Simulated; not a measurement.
### Polarisability and absorbance of two-dimensional CuS2 (model structure)

The cell holds 6 atoms: 2 Cu and 4 S. Cell: a = 3.401 Å, b = 5.128 Å, c = 19.760 Å, α = 90.0°, β = 90.0°, γ = 90.0°. All O replaced by S in a single layer of CuO2. Vacuum lies along c.

```yaml
method: DFT, PBE, plane-wave PAW, default files, scalar-relativistic, independent-particle optical response without local fields (and 2 further levels or steps)
program: unnamed code
settings_of_one_run: response mesh 14×10×1, line width 0.1 eV, carrier damping 0.05 eV, cutoff 420 eV, Fermi-Dirac occupations, smearing width 0.1 eV, geometry relaxed
cost: 3 runs, 3 min in all on 4 threads of Intel Xeon Platinum 8259CL at 2.50GHz (Skylake/Cascade Lake), shared host (the runs of this entry)
notes: Values taken over the cell’s volume include its vacuum. The program’s warnings: optics band completion and optics on partly filled bands. The Fermi-Dirac width of 0.1 eV acts as an electron temperature of 1200 K in the carriers’ term. The carriers’ damping of 0.05 eV is typed, not computed; it shapes the response at the lowest energies. The run has no spin polarisation; magnetic order or correlation, untested here, could change the spectrum.
gap_on_the_path: 0 eV
strongest_absorbance_peak: 1.51 eV
peak_absorbance: 24.6 %
```

At this level (PBE, independent particles) the CuS2 sheet is metallic or nearly so and absorbs 7.7 % of green light at normal incidence (E ∥ x). In the base run the highest peak of the absorbance, the carriers’ rise at the lowest energies apart, is 24.6 % of normally incident light, at 1.51 eV (E ∥ x, up to 10 eV).

[Logs are printed without paths, hosts, clocks, repeated set-up lines and the standing remarks that a program may print on its own settings, such as how far it seeks lower states.]

[Hosts, paths, dates, database ids (printed as entryN), source tags and the programs' standing remarks are cut or masked in the printed files.]
